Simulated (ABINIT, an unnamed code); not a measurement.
# K2NaInF6 (Fm-3m): G0W0 on several meshes in ABINIT, part 2 of 2

Wanted: mesh dependence of G0W0 for K2NaInF6 (Fm-3m).

ABINIT 10.8.3; PBEsol and many-body steps on it, plane waves. Known limits of the many-body steps: not at the basis limit; no spin-orbit coupling; coarse k mesh.

So far. Step 4 (2×2×2): The gap on the mesh goes from 5.13 eV to 8.94 eV, a correction of +3.81 eV. Step 5 (Empty states on the mesh, 4×4×4 mesh, 222 bands): On this mesh the gap is 5.132 eV.

## 7. 4×4×4

This step: G0W0 on PBEsol, plane waves, norm-conserving pseudopotentials.

The input, run.abi:

```
acell 3*1.0 Angstrom
rprim 
  0.000000000000 4.365792000000 4.365792000000
  4.365792000000 0.000000000000 4.365792000000
  4.365792000000 4.365792000000 0.000000000000
ntypat 4
znucl 19 11 49 9
natom 10
typat 1 1 2 3 4 4 4 4 4 4
xred 
  0.750000000000 0.750000000000 0.750000000000
  0.250000000000 0.250000000000 0.250000000000
  0.500000000000 0.500000000000 0.500000000000
  0.000000000000 0.000000000000 0.000000000000
  0.759484000000 0.240516000000 0.240516000000
  0.240516000000 0.240516000000 0.759484000000
  0.240516000000 0.759484000000 0.759484000000
  0.240516000000 0.759484000000 0.240516000000
  0.759484000000 0.240516000000 0.759484000000
  0.759484000000 0.759484000000 0.240516000000
pp_dirpath "pseudos"
pseudos "K.upf, Na.upf, In.upf, F.upf"
ecut 38
ngkpt 4 4 4
nshiftk 1
shiftk 0 0 0
kptopt 1
chksymbreak 0
istwfk *1
occopt 1
irdwfk 1
optdriver 4
nband 202
gwcalctyp 0
ecutsigx 38
symsigma 1
nkptgw 1
kptgw 
  0.0000000000 0.0000000000 0.0000000000
bdgw 
  43 49
ecuteps 5.2
irdscr 1
ppmodel 1
indata_prefix "in"
outdata_prefix "out"
tmpdata_prefix "tmp"
```

Run with:

```console
> OMP_NUM_THREADS=1 mpirun -n 8 abinit run.abi > log
```

Numbers of over 12 decimals in the logs are rounded to 6 here.

The program printed:

```text
.Version 10.8.3 of ABINIT. v10.8.2 released Aug 2026.

 Symmetries : space group Fm -3 m (#225); Bravais cF (face-center cubic)
[... echo of the input left out ...]
== DATASET  1 ==================================================================
-   mpi_nproc: 8, omp_nthreads: 1 (-1 if OMP is not activated)

--- !DatasetInfo
iteration_state: {dtset: 1, }
dimensions: {natom: 10, nkpt: 8, mband: 202, nsppol: 1, nspinor: 1, nspden: 1, mpw: 12627, }
cutoff_energies: {ecut:  38.0, pawecutdg:  -1.0, }
electrons: {nelect:   9.00000000E+01, charge:   0.00000000E+00, occopt:   1.00000000E+00, tsmear:   1.00000000E-02, }

 SIGMA: Calculation of the GW corrections

 Based on a program developped by R.W. Godby, V. Olevano, G. Onida, and L. Reining.
 Incorporated in ABINIT by V. Olevano, G.-M. Rignanese, and M. Torrent.
.Using double precision arithmetic ; gwpc =  8

[... cell and pseudopotentials left out ...]
--------------------------------------------------------------------------------

 ==== K-mesh for the wavefunctions ====
 Number of points in the irreducible wedge :     8
[... list of points left out ...]
 Together with 48 symmetry operations and time-reversal symmetry
 yields    64 points in the full Brillouin Zone.

 ==== Q-mesh for screening function ====
 Number of points in the irreducible wedge :     8
[... list of points left out ...]
 Together with 48 symmetry operations and time-reversal symmetry
 yields    64 points in the full Brillouin Zone.

 vcoul_init : cutoff-mode = AUXILIARY_FUNCTION
 q-points for optical limit:   1
     1)      0.000010    0.000020    0.000030
 setmesh: FFT mesh size selected  =    72x   72x   72
          total number of points  =       373248

 Number of electrons calculated from density =   90.0000; Expected =   90.0000
[...]
number of q-points in BZ                           64
 number of frequencies for dSigma/dE                 9
 frequency step for dSigma/dE [eV]                0.25
 number of omega for Sigma on real axis              0
 max omega for Sigma on real axis  [eV]           0.00
 zcut for avoiding poles [eV]                     0.10

 EPSILON^-1 parameters (SCR file):
 dimension of the eps^-1 matrix on file            609
 dimension of the eps^-1 matrix used               609
 number of plane-waves for wavefunctions         12627
 number of bands                                   202
 number of q-points in IBZ                           8
 number of frequencies                               2
 number of real frequencies                          1
 number of imag frequencies                          1

 matrix elements of self-energy operator (all in [eV])

 Perturbative Calculation

--- !SelfEnergy_ee
iteration_state: {dtset: 1, }
kpoint     : [   0.000,    0.000,    0.000, ]
spin       : 1
KS_gap     :    5.132
QP_gap     :    9.082
Delta_QP_KS:    3.950
data: !SigmaeeData |
     Band     E0 <VxcDFT>   SigX SigC(E0)      Z dSigC/dE  Sig(E)    E-E0       E
       43  -0.693 -22.294 -30.271   5.341   0.803  -0.245 -24.411  -2.117  -2.810
       44  -0.693 -22.294 -30.271   5.341   0.803  -0.245 -24.411  -2.117  -2.810
       45  -0.693 -22.294 -30.271   5.341   0.803  -0.245 -24.411  -2.117  -2.810
       46   4.439 -12.503  -8.142  -2.284   0.882  -0.134 -10.670   1.833   6.272
       47   8.677 -10.690  -5.434  -2.696   0.891  -0.122  -8.409   2.281  10.959
       48   8.677 -10.690  -5.434  -2.696   0.891  -0.122  -8.409   2.281  10.959
       49   8.677 -10.690  -5.434  -2.696   0.891  -0.122  -8.409   2.281  10.959

== END DATASET(S) ==============================================================
================================================================================

 -outvars: echo values of variables after computation  --------
           etotal      0.0000000000E+00
            nband         202
             nkpt           8
          spgroup         225
 [... the other variables as echoed above ...]

 Calculation completed.
```

This step gave:

- G0W0 gap on the points computed: 9.082 eV
- starting gap on the mesh: 5.132 eV
- k of the valence top: 0, 0, 0
- k of the conduction bottom: 0, 0, 0
- Z at the valence top: 0.803
- Z at the conduction bottom: 0.882
- least direct G0W0 gap on the computed points: 9.082 eV

Against G0W0 in ABINIT (2×2×2 mesh, 202 bands, screening to 141.5 eV, Godby-Needs plasmon pole), the gap moves by +0.142 eV.

## 8. Side by side

```csv
run,mesh,bands,screening cutoff (eV),DFT gap (eV),gap on the mesh (eV),direct (eV),ε∞ used
2×2×2,2×2×2,202,141.5,5.132,8.940,8.940,1.98
4×4×4,4×4×4,202,141.5,5.132,9.082,9.082,1.97
```

## 9. Results

```yaml
2x2x2: 8.940 eV
4x4x4: 9.082 eV
known_limits: not at the basis limit; no spin-orbit coupling; coarse k mesh
```

In words: 4×4×4: +0.142 eV against 2×2×2. Bands and cutoff are finite, so the gap is not at the basis limit. The miss can reach some tenths of an eV and take either sign; the mesh is an error of its own. In the G0W0 runs levels were corrected at 1 k point alone, so a gap called «on the mesh» is the least over those, and an edge elsewhere would be missed. The 2×2×2 mesh is coarse for this cell, which bears on the long-range parts of exchange and screening. The many-body steps are scalar-relativistic: spin-orbit coupling is not in them.

[Paths, hosts, dates, memory and timing lines, banners, echoed tables and standing remarks are left out of the program output.]

[Logs are printed without paths, hosts, clocks, repeated set-up lines and the standing remarks that a program may print on its own settings, such as how far it seeks lower states.]

[Runs of the session that timed out or met a known fault of the program may be left out.]

[Hosts, paths, dates, database ids (printed as entryN), source tags and the programs' standing remarks are cut or masked in the printed files.]

[G0W0 gaps are taken among the corrected bands and points alone; a level outside them can change the order at an edge.]

[Where the unnamed code stands beside ABINIT at settings called matched, ABINIT's density can come from a denser mesh and the files from another edition; pairs whose starting gaps differed by over 0.03 eV were left out, so agreement reads better than it is.]
